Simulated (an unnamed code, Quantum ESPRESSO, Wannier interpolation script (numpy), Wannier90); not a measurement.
# Spin Hall response of Os, part 3 of 3

Aim: the intrinsic spin Hall conductivity of Os and its change with filling.

Quantum ESPRESSO and Wannier90; PBE, plane waves, spinors with spin–orbit coupling; Wannier interpolation.

So far. Step 8 (Interpolation on dense meshes): The model follows the run's bands within 1.5 eV of the Fermi energy to 23 meV r.m.s. and 227 meV at worst, inside the 50 and 400 meV that were set as limits. Step 8 (Interpolation on dense meshes): On the meshes from coarse to fine the spin Hall component z:xy at 100 K reads -58, -49 and -65 (hbar/e) S/cm. The last step changes it by about 25 %, so the sum is not converged.

## (9) Spin Hall conductivity by postw90

Level of this step: PBE plane-wave DFT on spinors with spin-orbit coupling, PseudoDojo norm-conserving fully relativistic potentials; Wannier interpolation, rigid bands, intrinsic parts (Wannier90).

postw90 gives one component by its own formula, as a check of size and sign.

File w.win:

```
(the same file with)
berry = true
berry_task = shc
shc_method = qiao
berry_kmesh = 18 18 9
shc_alpha = 1
shc_beta = 2
shc_gamma = 3
kubo_adpt_smr = false
kubo_smr_fixed_en_width = 0.1
fermi_energy_min = 25.4724
fermi_energy_max = 27.4724
fermi_energy_step = 0.1
```

Started as:

```bash
OMP_NUM_THREADS=1 mpirun -n 2 postw90.x w > shc.out
```

Output:

```text
[excerpt: banners, tables of k-points and intermediate centres left out]
                                    SYSTEM
                                    ------
                              Lattice Vectors (Ang)
                    a_1     2.734100   0.000000   0.000000
                    a_2    -1.367050   2.367800   0.000000
                    a_3     0.000000   0.000000   4.319700
                   Unit Cell Volume:      27.96488  (Ang^3)
                        Reciprocal-Space Vectors (Ang^-1)
                    b_1     2.298082   1.326798  -0.000000
                    b_2     0.000000   2.653596   0.000000
                    b_3     0.000000  -0.000000   1.454542
 *----------------------------------------------------------------------------*
 |   Site       Fractional Coordinate          Cartesian Coordinate (Ang)     |
 +----------------------------------------------------------------------------+
 | os   1   0.33333   0.66667   0.25000   |   -0.00000   1.57853   1.07993    |
 | os   2   0.66667   0.33333   0.75000   |    1.36705   0.78927   3.23977    |
 *----------------------------------------------------------------------------*
 *-------------------------------- POSTW90 -----------------------------------*
 |  Number of Wannier Functions               :                36             |
 |  Number of electrons per state             :                 1             |
 |  Scissor shift applied to conduction bands :             0.000             |
 |  Number of valence bands                   :       not defined             |
 |  Fermi energy     :      21 steps from   25.472 to   27.472 eV             |
 |  Output verbosity (1=low, 5=high)          :                 1             |
 |  Timing Level (1=low, 5=high)              :                 1             |
[... cut ...]
 +----------------------------------------------------------------------------+
 | Completeness relation is fully satisfied [Eq. (B1), PRB 56, 12847 (1997)]  |
 +----------------------------------------------------------------------------+
 |                  b_k Vectors (Ang^-1) and Weights (Ang^2)                  |
 |                  ----------------------------------------                  |
 |            No.         b_k(x)      b_k(y)      b_k(z)        w_b           |
 |            ---        --------------------------------     --------        |
 +----------------------------------------------------------------------------+
 |                           b_k Directions (Ang^-1)                          |
 |                           -----------------------                          |
 |            No.           x           y           z                         |
 |            ---        --------------------------------                     |
 +----------------------------------------------------------------------------+
 Reading restart information from file w.chk :
 written on   at 20:26:11 ... done
 Reading overlaps from w.mmn in get_AA_R
 Reading spin matrices from w.spn in get_SS_R : Created
 Reading spin matrices from w.spn in get_SHC_R : Created
 Reading overlaps from w.mmn in get_SHC_R
 Properties calculated in module  b e r r y
   * Spin Hall Conductivity
     Qiao's SHC (Phys.Rev.B 98.214402)
     Fermi energy scan
 Calculation started
 Interpolation grid: 18 18 9
 Using fixed smearing
       fixed smearing width    0.100 eV
 Output data files related to Spin Hall conductivity:
   * w-shc-fermiscan.dat
 All done: postw90 exiting
```

T = 0 K, mesh [18, 18, 9]. The spin Hall conductivity, z:xy by shift of the Fermi energy, zero at the Fermi energy typed for the model:

```
shift of the Fermi energy (eV)  spin Hall conductivity, z:xy ((hbar/e) S/cm)
                        -1.000                                          -161
                        -0.900                                          -260
                        -0.800                                          -252
                        -0.700                                          -386
                        -0.600                                          -288
                        -0.500                                          -288
                        -0.400                                          -216
                        -0.300                                          10.6
                        -0.200                                          47.4
                        -0.100                                           6.4
                         0.000                                         -78.4
                         0.100                                          -101
                         0.200                                         -39.7
                         0.300                                          52.5
                         0.400                                           164
                         0.500                                           479
                         0.600                                           830
                         0.700                                           675
                         0.800                                           363
                         0.900                                           379
                         1.000                                           515
```

The scan is centred on the Fermi energy typed for the model. At zero temperature and on this coarse mesh it is a rough check: at zero shift it gives -78.4, and the dense sum at 100 K gave -64.8 for this component, at a Fermi energy moved by -123 meV. The two also damp close pairs of states differently (0.1 and 0.02 eV), which matters where spin–orbit splittings are that small.

## (10) A check by hand

The volume an atom is 13.98 Å³, and its cube root, d = 2.41 Å, serves as a length scale. One conductance quantum over that length gives (e²/h)/d = 3.874×10⁻⁵ S / 2.41×10⁻⁸ cm = 1607 S/cm. The computed -65 (ħ/e) × S/cm is -0.04 of that. For a sample with a resistivity of 50 μΩ cm (σ = 2×10⁴ S/cm, a value assumed for the example) the spin Hall angle, θ = (2e/ħ) σ_s/σ, would be 2 × -65/20000 = -0.65 %; authors who leave out the factor 2 quote half of that.

## (11) Summary of results

```
spin Hall conductivity z:xy (spin:current,field) at 100 K : -65 (hbar/e) S/cm
Wannier functions                                         : 36, miss along the path 23 meV r.m.s. near the Fermi energy
```

**Reading.** The spin Hall conductivity z:xy is -65 (hbar/e) S/cm, a small value. The largest component of the tensor is another one, x:yz with -222 on the last mesh and -218 on the one before. Only the intrinsic part is computed; wherever there are carriers, scattering adds side-jump and skew parts of either sign.

[Logs and program files are shortened in this print: banners, set-up blocks, solver, clock and traceback lines can be left out without a mark of their own.]

[Logs are printed without paths, hosts, clocks, repeated set-up lines and the standing remarks that a program may print on its own settings, such as how far it seeks lower states.]

[Hosts, paths, dates, database ids (printed as entryN), source tags and the programs' standing remarks are cut or masked in the printed files.]

[Where a cell is said to come from a database of computed structures, the database is the Materials Project.]

[Lattice constants of own cells that a recipe calls measured were typed without a cited source.]

[This study's Quantum ESPRESSO runs used version 7.5.]
